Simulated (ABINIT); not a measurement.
# BAs (P6_3mc): a self-consistent loop beyond G0W0, cycle by cycle, part 2 of 2

How far does self-consistency move the gap of BAs (P6_3mc)?

ABINIT 10.8.3; LDA and many-body steps on it, plane waves. Known limits of the many-body steps: not at the basis limit; no spin-orbit coupling; coarse k mesh.

So far. Step 5 (evGW0, cycle 1): Against G0W0 in ABINIT (3×3×2 mesh, 94 bands, screening to 130.6 eV, Godby-Needs plasmon pole), the gap moves by +0.089 eV. This first cycle still uses the starting levels; it takes the full correction, at all points of the mesh, and its linearised value is 1.816 eV. Step 6 (evGW0, cycle 2): Against the cycle before, the gap moves by −0.031 eV.

## Step 7: evGW0, cycle 3

Level of this step: evGW0 on LDA, plane waves, norm-conserving pseudopotentials (ABINIT).

File run.abi:

```
acell 3*1.0 Angstrom
rprim 
  3.390934005812 -0.000000000003 0.000000000000
  -1.695467002904 2.936634991591 0.000000000000
  0.000000000000 0.000000000000 5.609546000000
ntypat 2
znucl 5 33
natom 4
typat 1 1 2 2
xred 
  0.333333333333 0.666666666667 0.374676000000
  0.666666666667 0.333333333333 0.874676000000
  0.333333333333 0.666666666667 0.000323000000
  0.666666666667 0.333333333333 0.500323000000
pp_dirpath "pseudos"
pseudos "B.upf, As.upf"
ecut 44
ngkpt 3 3 2
nshiftk 1
shiftk 0 0 0
kptopt 1
chksymbreak 0
istwfk *1
occopt 1
irdwfk 1
optdriver 4
nband 94
gwcalctyp 10
ecutsigx 44
symsigma 1
nkptgw 6
kptgw 
  0.0000000000 0.0000000000 0.0000000000
  0.3333333333 0.0000000000 0.0000000000
  0.3333333333 0.3333333333 0.0000000000
  0.0000000000 0.0000000000 0.5000000000
  0.3333333333 0.0000000000 0.5000000000
  0.3333333333 0.3333333333 0.5000000000
bdgw 
  21 34
  21 34
  21 34
  21 34
  21 34
  21 34
ecuteps 4.8
irdscr 1
ppmodel 1
irdqps 1
indata_prefix "in"
outdata_prefix "out"
tmpdata_prefix "tmp"
```

Run with:

```bash
OMP_NUM_THREADS=1 mpirun -n 4 abinit run.abi > log
```

Numbers of over 12 decimals in the logs are rounded to 6 here.

Output:

```text
.Version 10.8.3 of ABINIT. v10.8.2 released Aug 2026.

 Symmetries : space group P6_3 m c (#186); Bravais hP (primitive hexag.)
[... echo of the input left out ...]
== DATASET  1 ==================================================================
-   mpi_nproc: 4, omp_nthreads: 1 (-1 if OMP is not activated)

--- !DatasetInfo
iteration_state: {dtset: 1, }
dimensions: {natom: 4, nkpt: 6, mband: 94, nsppol: 1, nspinor: 1, nspden: 1, mpw: 5275, }
cutoff_energies: {ecut:  44.0, pawecutdg:  -1.0, }
[...]
.  kptgw no:  4; Maximum DeltaE = (  -0.000   0.000) for band index: 13
.  kptgw no:  5; Maximum DeltaE = (  -0.002  -0.000) for band index: 11
.  kptgw no:  6; Maximum DeltaE = (   0.003  -0.000) for band index: 13

== END DATASET(S) ==============================================================
================================================================================

 -outvars: echo values of variables after computation  --------
           etotal      0.0000000000E+00
            nband          94
             nkpt           6
          spgroup         186
 [... the other variables as echoed above ...]

 Calculation completed.
```

It took 45 s on 4 MPI ranks of Arm Neoverse V1, shared host; peak memory 1.1 GiB; 3 min of CPU time.

This step gave:

- quasiparticle gap on the mesh: 1.874 eV
- gap of the density functional on the mesh: 1.377 eV
- k of the valence top: 0, 0, 0
- k of the conduction bottom: 0.3333, 0.3333, 0
- least direct quasiparticle gap on the computed points: 2.799 eV

Against the cycle before, the gap moves by +0.000 eV.

## Step 8: Screening, 3×3×2 mesh, 94 bands, screening to 130.6 eV

This step: RPA screening on LDA, plane waves, norm-conserving pseudopotentials.

File run.abi:

```
acell 3*1.0 Angstrom
rprim 
  3.390934005812 -0.000000000003 0.000000000000
  -1.695467002904 2.936634991591 0.000000000000
  0.000000000000 0.000000000000 5.609546000000
ntypat 2
znucl 5 33
natom 4
typat 1 1 2 2
xred 
  0.333333333333 0.666666666667 0.374676000000
  0.666666666667 0.333333333333 0.874676000000
  0.333333333333 0.666666666667 0.000323000000
  0.666666666667 0.333333333333 0.500323000000
pp_dirpath "pseudos"
pseudos "B.upf, As.upf"
ecut 44
ngkpt 3 3 2
nshiftk 1
shiftk 0 0 0
kptopt 1
chksymbreak 0
istwfk *1
occopt 1
irdwfk 1
optdriver 3
nband 94
ecuteps 4.8
inclvkb 2
awtr 1
symchi 1
gwcalctyp 10
mbpt_sciss 0.816 eV
nqptdm 1
qptdm 
  0 0 0
indata_prefix "in"
outdata_prefix "out"
tmpdata_prefix "tmp"
```

Output:

```text
.Version 10.8.3 of ABINIT. v10.8.2 released Aug 2026.

 Symmetries : space group P6_3 m c (#186); Bravais hP (primitive hexag.)
[... echo of the input left out ...]
== DATASET  1 ==================================================================
-   mpi_nproc: 4, omp_nthreads: 1 (-1 if OMP is not activated)

--- !DatasetInfo
iteration_state: {dtset: 1, }
dimensions: {natom: 4, nkpt: 6, mband: 94, nsppol: 1, nspinor: 1, nspden: 1, mpw: 5275, }
cutoff_energies: {ecut:  44.0, pawecutdg:  -1.0, }
electrons: {nelect:   5.20000000E+01, charge:   0.00000000E+00, occopt:   1.00000000E+00, tsmear:   1.00000000E-02, }

 SCREENING: Calculation of the susceptibility and dielectric matrices

 Based on a program developped by R.W. Godby, V. Olevano, G. Onida, and L. Reining.
 Incorporated in ABINIT by V. Olevano, G.-M. Rignanese, and M. Torrent.
.Using double precision arithmetic ; gwpc =  8

[... cell and pseudopotentials left out ...]
--------------------------------------------------------------------------------

 ==== K-mesh for the wavefunctions ====
 Number of points in the irreducible wedge :     6
[... list of points left out ...]
 Together with 12 symmetry operations and time-reversal symmetry
 yields    18 points in the full Brillouin Zone.

 ==== Q-mesh for the screening function ====
 Number of points in the irreducible wedge :     6
[... list of points left out ...]
 Together with 12 symmetry operations and time-reversal symmetry
 yields    18 points in the full Brillouin Zone.

 setmesh: FFT mesh size selected  =    27x   27x   48
          total number of points  =        34992

 vcoul_init : cutoff-mode = AUXILIARY_FUNCTION
 q-points for optical limit:   1
     1)      0.000010    0.000020    0.000030

 Dielectric matrix will be calculated only for some
 selected q points provided by the user through the input variables
 nqptdm and qptdm

- screening: taking advantage of time-reversal symmetry
- Maximum band index for partially occupied states nbvw = 26
- Remaining bands to be divided among processors   nbcw = 68
- Number of bands treated by each node ~17

 rdqps: reading QP wavefunctions of the previous step
        looking for file in_QPS
 file not found, 1st iteration initialized with KS eigenelements

 screening : performing a first self-consistency
 update of the energies in W by a scissor operator
 applying a scissor operator of [eV] :   0.816

 Number of electrons calculated from density =   52.0000; Expected =   52.0000
 average of density, n =  0.137946
 r_s =    1.2006
 omega_plasma =   35.8270 [eV]

 calculating chi0 at frequencies [eV] :
  1    0.000000E+00    0.000000E+00
  2    0.000000E+00    3.582700E+01

--------------------------------------------------------------------------------
  q-point number  1        q = ( 0.000000, 0.000000, 0.000000) [r.l.u.]
--------------------------------------------------------------------------------
[... chi0 elements left out ...]
 For q-point:  0.000010 0.000020 0.000030
  dielectric constant =  12.3581
  dielectric constant without local fields =  13.5767

  Average fulfillment of the sum rule on Im[epsilon] for q-point    1 :     34.26  [%]
[... wings left out ...]
== END DATASET(S) ==============================================================
================================================================================

 -outvars: echo values of variables after computation  --------
           etotal      0.0000000000E+00
            nband          94
             nkpt           6
          spgroup         186
 [... the other variables as echoed above ...]

 Calculation completed.
```

Wall time 11 s (4 MPI ranks); peak memory 0.9 GiB.

Numbers from this step:

| Item | Value |
| --- | --- |
| ε∞ with local fields, on this mesh, along the program's q direction | 12.36 |
| the same without local fields | 13.58 |
| plasma frequency | 35.83 eV |
| plane waves in the screening matrix | 197 |

This screening uses the functional's bands under a rigid shift, the mean opening of the cycle before.

## Step 9: Screening, 3×3×2 mesh, 94 bands, screening to 130.6 eV

This step: RPA screening on LDA from quasiparticle energies, plane waves, norm-conserving pseudopotentials.

Edit run.abi of step 8 so:

```diff
@@ -31,7 +31,11 @@
 symchi 1
+irdqps 1
 gwcalctyp 10
-mbpt_sciss 0.816 eV
-nqptdm 1
+nqptdm 5
 qptdm 
-  0 0 0
+  0.3333333333 0.0000000000 0.0000000000
+  0.3333333333 0.3333333333 0.0000000000
+  0.0000000000 0.0000000000 0.5000000000
+  0.3333333333 0.0000000000 0.5000000000
+  0.3333333333 0.3333333333 0.5000000000
 indata_prefix "in"
```

File mrgscr.stdin:

```
2
merged
q0_SCR
out_SCR
1
```

Run with:

```bash
OMP_NUM_THREADS=1 mpirun -n 4 abinit run.abi > log; mrgscr < mrgscr.stdin
```

Output:

```text
.Version 10.8.3 of ABINIT. v10.8.2 released Aug 2026.

 Symmetries : space group P6_3 m c (#186); Bravais hP (primitive hexag.)
[... echo of the input left out ...]
== DATASET  1 ==================================================================
-   mpi_nproc: 4, omp_nthreads: 1 (-1 if OMP is not activated)

--- !DatasetInfo
iteration_state: {dtset: 1, }
dimensions: {natom: 4, nkpt: 6, mband: 94, nsppol: 1, nspinor: 1, nspden: 1, mpw: 5275, }
cutoff_energies: {ecut:  44.0, pawecutdg:  -1.0, }
[...]
q-point number  1        q = ( 0.333333, 0.000000, 0.000000) [r.l.u.]
--------------------------------------------------------------------------------
[... chi0 elements left out ...]
  Average fulfillment of the sum rule on Im[epsilon] for q-point    2 :     36.68  [%]

--------------------------------------------------------------------------------
  q-point number  2        q = ( 0.333333, 0.333333, 0.000000) [r.l.u.]
--------------------------------------------------------------------------------
[... chi0 elements left out ...]
  Average fulfillment of the sum rule on Im[epsilon] for q-point    3 :     35.09  [%]

 [... 3 further q-points ...]
```

Wall time 16 s (4 MPI ranks); peak memory 0.9 GiB; 65 s of CPU time.

Numbers from this step:

```
plasma frequency                    : 35.83 eV
plane waves in the screening matrix : 197
```

This screening reads the quasiparticle levels of the cycle before.

## Step 10: evGW, cycle 1

This step: evGW on LDA, plane waves, norm-conserving pseudopotentials.

Edit run.abi of step 9 so:

```diff
@@ -25,12 +25,10 @@
 irdwfk 1
-optdriver 3
+optdriver 4
 nband 94
-ecuteps 4.8
-inclvkb 2
-awtr 1
-symchi 1
-irdqps 1
 gwcalctyp 10
-nqptdm 5
-qptdm 
+ecutsigx 44
+symsigma 1
+nkptgw 6
+kptgw 
+  0.0000000000 0.0000000000 0.0000000000
   0.3333333333 0.0000000000 0.0000000000
@@ -40,2 +38,13 @@
   0.3333333333 0.3333333333 0.5000000000
+bdgw 
+  21 34
+  21 34
+  21 34
+  21 34
+  21 34
+  21 34
+ecuteps 4.8
+irdscr 1
+ppmodel 1
+irdqps 1
 indata_prefix "in"
```

Run with:

```bash
OMP_NUM_THREADS=1 mpirun -n 4 abinit run.abi > log
```

Output:

```text
.Version 10.8.3 of ABINIT. v10.8.2 released Aug 2026.

 Symmetries : space group P6_3 m c (#186); Bravais hP (primitive hexag.)
[... echo of the input left out ...]
== DATASET  1 ==================================================================
-   mpi_nproc: 4, omp_nthreads: 1 (-1 if OMP is not activated)

--- !DatasetInfo
iteration_state: {dtset: 1, }
dimensions: {natom: 4, nkpt: 6, mband: 94, nsppol: 1, nspinor: 1, nspden: 1, mpw: 5275, }
cutoff_energies: {ecut:  44.0, pawecutdg:  -1.0, }
[...]
.  kptgw no:  4; Maximum DeltaE = (   0.047   0.000) for band index: 13
.  kptgw no:  5; Maximum DeltaE = (   0.063  -0.000) for band index: 13
.  kptgw no:  6; Maximum DeltaE = (  -0.043   0.002) for band index: 12

== END DATASET(S) ==============================================================
================================================================================

 -outvars: echo values of variables after computation  --------
           etotal      0.0000000000E+00
            nband          94
             nkpt           6
          spgroup         186
 [... the other variables as echoed above ...]

 Calculation completed.
```

Wall time 47 s (4 MPI ranks); peak memory 1.1 GiB; 3.1 min of CPU time.

This step gave:

| Item | Value |
| --- | --- |
| quasiparticle gap on the mesh | 1.957 eV |
| gap of the density functional on the mesh | 1.377 eV |
| k of the valence top | 0, 0, 0 |
| k of the conduction bottom | 0.3333, 0.3333, 0 |
| least direct quasiparticle gap on the computed points | 2.901 eV |

Against G0W0 in ABINIT (3×3×2 mesh, 94 bands, screening to 130.6 eV, Godby-Needs plasmon pole), the gap moves by +0.141 eV.

## Step 11: Screening, 3×3×2 mesh, 94 bands, screening to 130.6 eV

This step: RPA screening on LDA, plane waves, norm-conserving pseudopotentials.

File run.abi:

```
acell 3*1.0 Angstrom
rprim 
  3.390934005812 -0.000000000003 0.000000000000
  -1.695467002904 2.936634991591 0.000000000000
  0.000000000000 0.000000000000 5.609546000000
ntypat 2
znucl 5 33
natom 4
typat 1 1 2 2
xred 
  0.333333333333 0.666666666667 0.374676000000
  0.666666666667 0.333333333333 0.874676000000
  0.333333333333 0.666666666667 0.000323000000
  0.666666666667 0.333333333333 0.500323000000
pp_dirpath "pseudos"
pseudos "B.upf, As.upf"
ecut 44
ngkpt 3 3 2
nshiftk 1
shiftk 0 0 0
kptopt 1
chksymbreak 0
istwfk *1
occopt 1
irdwfk 1
optdriver 3
nband 94
ecuteps 4.8
inclvkb 2
awtr 1
symchi 1
gwcalctyp 10
mbpt_sciss 0.926 eV
nqptdm 1
qptdm 
  0 0 0
indata_prefix "in"
outdata_prefix "out"
tmpdata_prefix "tmp"
```

Output:

```text
.Version 10.8.3 of ABINIT. v10.8.2 released Aug 2026.

 Symmetries : space group P6_3 m c (#186); Bravais hP (primitive hexag.)
[... echo of the input left out ...]
== DATASET  1 ==================================================================
-   mpi_nproc: 4, omp_nthreads: 1 (-1 if OMP is not activated)

--- !DatasetInfo
iteration_state: {dtset: 1, }
dimensions: {natom: 4, nkpt: 6, mband: 94, nsppol: 1, nspinor: 1, nspden: 1, mpw: 5275, }
cutoff_energies: {ecut:  44.0, pawecutdg:  -1.0, }
[...]
[... chi0 elements left out ...]
 For q-point:  0.000010 0.000020 0.000030
  dielectric constant =  12.1621
  dielectric constant without local fields =  13.3446

  Average fulfillment of the sum rule on Im[epsilon] for q-point    1 :     34.41  [%]
[... wings left out ...]
== END DATASET(S) ==============================================================
================================================================================

 -outvars: echo values of variables after computation  --------
           etotal      0.0000000000E+00
            nband          94
             nkpt           6
          spgroup         186
 [... the other variables as echoed above ...]

 Calculation completed.
```

The job ended after 11 s (4 MPI ranks; peak memory 0.9 GiB).

Numbers from this step:

| Item | Value |
| --- | --- |
| ε∞ with local fields, on this mesh, along the program's q direction | 12.16 |
| the same without local fields | 13.34 |
| plasma frequency | 35.83 eV |
| plane waves in the screening matrix | 197 |

This screening uses the functional's bands under a rigid shift, the mean opening of the cycle before.

## Step 12: Screening, 3×3×2 mesh, 94 bands, screening to 130.6 eV

This step: RPA screening on LDA from quasiparticle energies, plane waves, norm-conserving pseudopotentials.

Edit run.abi of step 11 so:

```diff
@@ -31,7 +31,11 @@
 symchi 1
+irdqps 1
 gwcalctyp 10
-mbpt_sciss 0.926 eV
-nqptdm 1
+nqptdm 5
 qptdm 
-  0 0 0
+  0.3333333333 0.0000000000 0.0000000000
+  0.3333333333 0.3333333333 0.0000000000
+  0.0000000000 0.0000000000 0.5000000000
+  0.3333333333 0.0000000000 0.5000000000
+  0.3333333333 0.3333333333 0.5000000000
 indata_prefix "in"
```

mrgscr.stdin is that of step 9.

Run with:

```bash
OMP_NUM_THREADS=1 mpirun -n 4 abinit run.abi > log; mrgscr < mrgscr.stdin
```

Output:

```text
.Version 10.8.3 of ABINIT. v10.8.2 released Aug 2026.

 Symmetries : space group P6_3 m c (#186); Bravais hP (primitive hexag.)
[... echo of the input left out ...]
== DATASET  1 ==================================================================
-   mpi_nproc: 4, omp_nthreads: 1 (-1 if OMP is not activated)

--- !DatasetInfo
iteration_state: {dtset: 1, }
dimensions: {natom: 4, nkpt: 6, mband: 94, nsppol: 1, nspinor: 1, nspden: 1, mpw: 5275, }
cutoff_energies: {ecut:  44.0, pawecutdg:  -1.0, }
[...]
q-point number  1        q = ( 0.333333, 0.000000, 0.000000) [r.l.u.]
--------------------------------------------------------------------------------
[... chi0 elements left out ...]
  Average fulfillment of the sum rule on Im[epsilon] for q-point    2 :     36.87  [%]

--------------------------------------------------------------------------------
  q-point number  2        q = ( 0.333333, 0.333333, 0.000000) [r.l.u.]
--------------------------------------------------------------------------------
[... chi0 elements left out ...]
  Average fulfillment of the sum rule on Im[epsilon] for q-point    3 :     35.22  [%]

 [... 3 further q-points ...]
```

The job ended after 16 s (4 MPI ranks; peak memory 0.9 GiB).

This step gave:

* plasma frequency: 35.83 eV
* plane waves in the screening matrix: 197

This screening reads the quasiparticle levels of the cycle before.

## Step 13: evGW, cycle 2

This step: evGW on LDA, plane waves, norm-conserving pseudopotentials.

Edit run.abi of step 12 so:

```diff
@@ -25,12 +25,10 @@
 irdwfk 1
-optdriver 3
+optdriver 4
 nband 94
-ecuteps 4.8
-inclvkb 2
-awtr 1
-symchi 1
-irdqps 1
 gwcalctyp 10
-nqptdm 5
-qptdm 
+ecutsigx 44
+symsigma 1
+nkptgw 6
+kptgw 
+  0.0000000000 0.0000000000 0.0000000000
   0.3333333333 0.0000000000 0.0000000000
@@ -40,2 +38,13 @@
   0.3333333333 0.3333333333 0.5000000000
+bdgw 
+  21 34
+  21 34
+  21 34
+  21 34
+  21 34
+  21 34
+ecuteps 4.8
+irdscr 1
+ppmodel 1
+irdqps 1
 indata_prefix "in"
```

Run with:

```bash
OMP_NUM_THREADS=1 mpirun -n 4 abinit run.abi > log
```

Output:

```text
.Version 10.8.3 of ABINIT. v10.8.2 released Aug 2026.

 Symmetries : space group P6_3 m c (#186); Bravais hP (primitive hexag.)
[... echo of the input left out ...]
== DATASET  1 ==================================================================
-   mpi_nproc: 4, omp_nthreads: 1 (-1 if OMP is not activated)

--- !DatasetInfo
iteration_state: {dtset: 1, }
dimensions: {natom: 4, nkpt: 6, mband: 94, nsppol: 1, nspinor: 1, nspden: 1, mpw: 5275, }
cutoff_energies: {ecut:  44.0, pawecutdg:  -1.0, }
[...]
.  kptgw no:  4; Maximum DeltaE = (   0.003  -0.000) for band index: 13
.  kptgw no:  5; Maximum DeltaE = (   0.003  -0.000) for band index: 13
.  kptgw no:  6; Maximum DeltaE = (   0.003  -0.000) for band index: 13

== END DATASET(S) ==============================================================
================================================================================

 -outvars: echo values of variables after computation  --------
           etotal      0.0000000000E+00
            nband          94
             nkpt           6
          spgroup         186
 [... the other variables as echoed above ...]

 Calculation completed.
```

Wall time 46 s (4 MPI ranks); peak memory 1.1 GiB; 3 min of CPU time.

Numbers from this step:

```yaml
quasiparticle_gap_on_the_mesh: 1.963 eV
gap_of_the_density_functional_on_the_mesh: 1.377 eV
k_of_the_valence_top: 0, 0, 0
k_of_the_conduction_bottom: 0.3333, 0.3333, 0
least_direct_quasiparticle_gap_on_the_computed_points: 2.907 eV
```

Against the cycle before, the gap moves by +0.006 eV.

## Step 14: Side by side

Times are wall times on 4 MPI ranks of Arm Neoverse V1, shared host, good to a factor of about two. A run's time includes the screening step that it read.

```tsv
run	mesh	bands	screening cutoff (eV)	DFT gap (eV)	gap on the mesh (eV)	direct (eV)	ε∞ used	time
G0W0	3×3×2	94	130.6	1.377	1.816	2.707	14.08	31 s
evGW0, cycle 1	3×3×2	94	130.6	1.377	1.905	2.870	14.08	68 s
evGW0, cycle 2	3×3×2	94	130.6	1.377	1.874	2.793	14.08	69 s
evGW0, cycle 3	3×3×2	94	130.6	1.377	1.874	2.799	14.08	69 s
evGW, cycle 1	3×3×2	94	130.6	1.377	1.957	2.901	12.36	74 s
evGW, cycle 2	3×3×2	94	130.6	1.377	1.963	2.907	12.16	73 s
```

## Step 15: Results

| Property | Result |
| --- | --- |
| G0W0 | 1.816 eV |
| evGW0, cycle 1 | 1.905 eV |
| evGW0, cycle 2 | 1.874 eV |
| evGW0, cycle 3 | 1.874 eV |
| evGW, cycle 1 | 1.957 eV |
| evGW, cycle 2 | 1.963 eV |
| known limits | not at the basis limit; no spin-orbit coupling; coarse k mesh |

**Reading.** Only the bands that the input lists are updated; the others, empty or deep, keep the functional's energies or take a rigid shift. The evGW loop starts from the last levels of evGW0, so its cycles and time come on top of those. evGW0 ends at 1.87 eV, +0.06 eV from G0W0, after 3 cycles that took 2.3 min beside the first screening; the last moved the gap by 0.000 eV. evGW ends at 1.96 eV, +0.15 eV from G0W0, after 2 cycles that took 2.5 min beside the first screening; the last moved the gap by 0.006 eV. The first cycle of evGW0 takes the full correction, without the factor Z, so it overshoots the one-shot value. Bands and cutoff are finite, so the gap is not at the basis limit. The miss can reach some tenths of an eV and take either sign; the mesh is an error of its own. A denser mesh or path gives a starting gap of 1.10 eV: the GW mesh misses a band edge, so its gaps are not the fundamental one. The 3×3×2 mesh is coarse for this cell, which bears on the long-range parts of exchange and screening. In the updated screening the q = 0 part is built from Kohn-Sham bands under a rigid shift, the other q from the quasiparticle levels. The many-body steps are scalar-relativistic: spin-orbit coupling is not in them.

[Paths, hosts, dates, memory and timing lines, banners, echoed tables and standing remarks are left out of the program output.]

[Logs are printed without paths, hosts, clocks, repeated set-up lines and the standing remarks that a program may print on its own settings, such as how far it seeks lower states.]

[Runs of the session that timed out or met a known fault of the program may be left out.]

[Hosts, paths, dates, database ids (printed as entryN), source tags and the programs' standing remarks are cut or masked in the printed files.]

[G0W0 gaps are taken among the corrected bands and points alone; a level outside them can change the order at an edge.]

[Where the unnamed code stands beside ABINIT at settings called matched, ABINIT's density can come from a denser mesh and the files from another edition; pairs whose starting gaps differed by over 0.03 eV were left out, so agreement reads better than it is.]
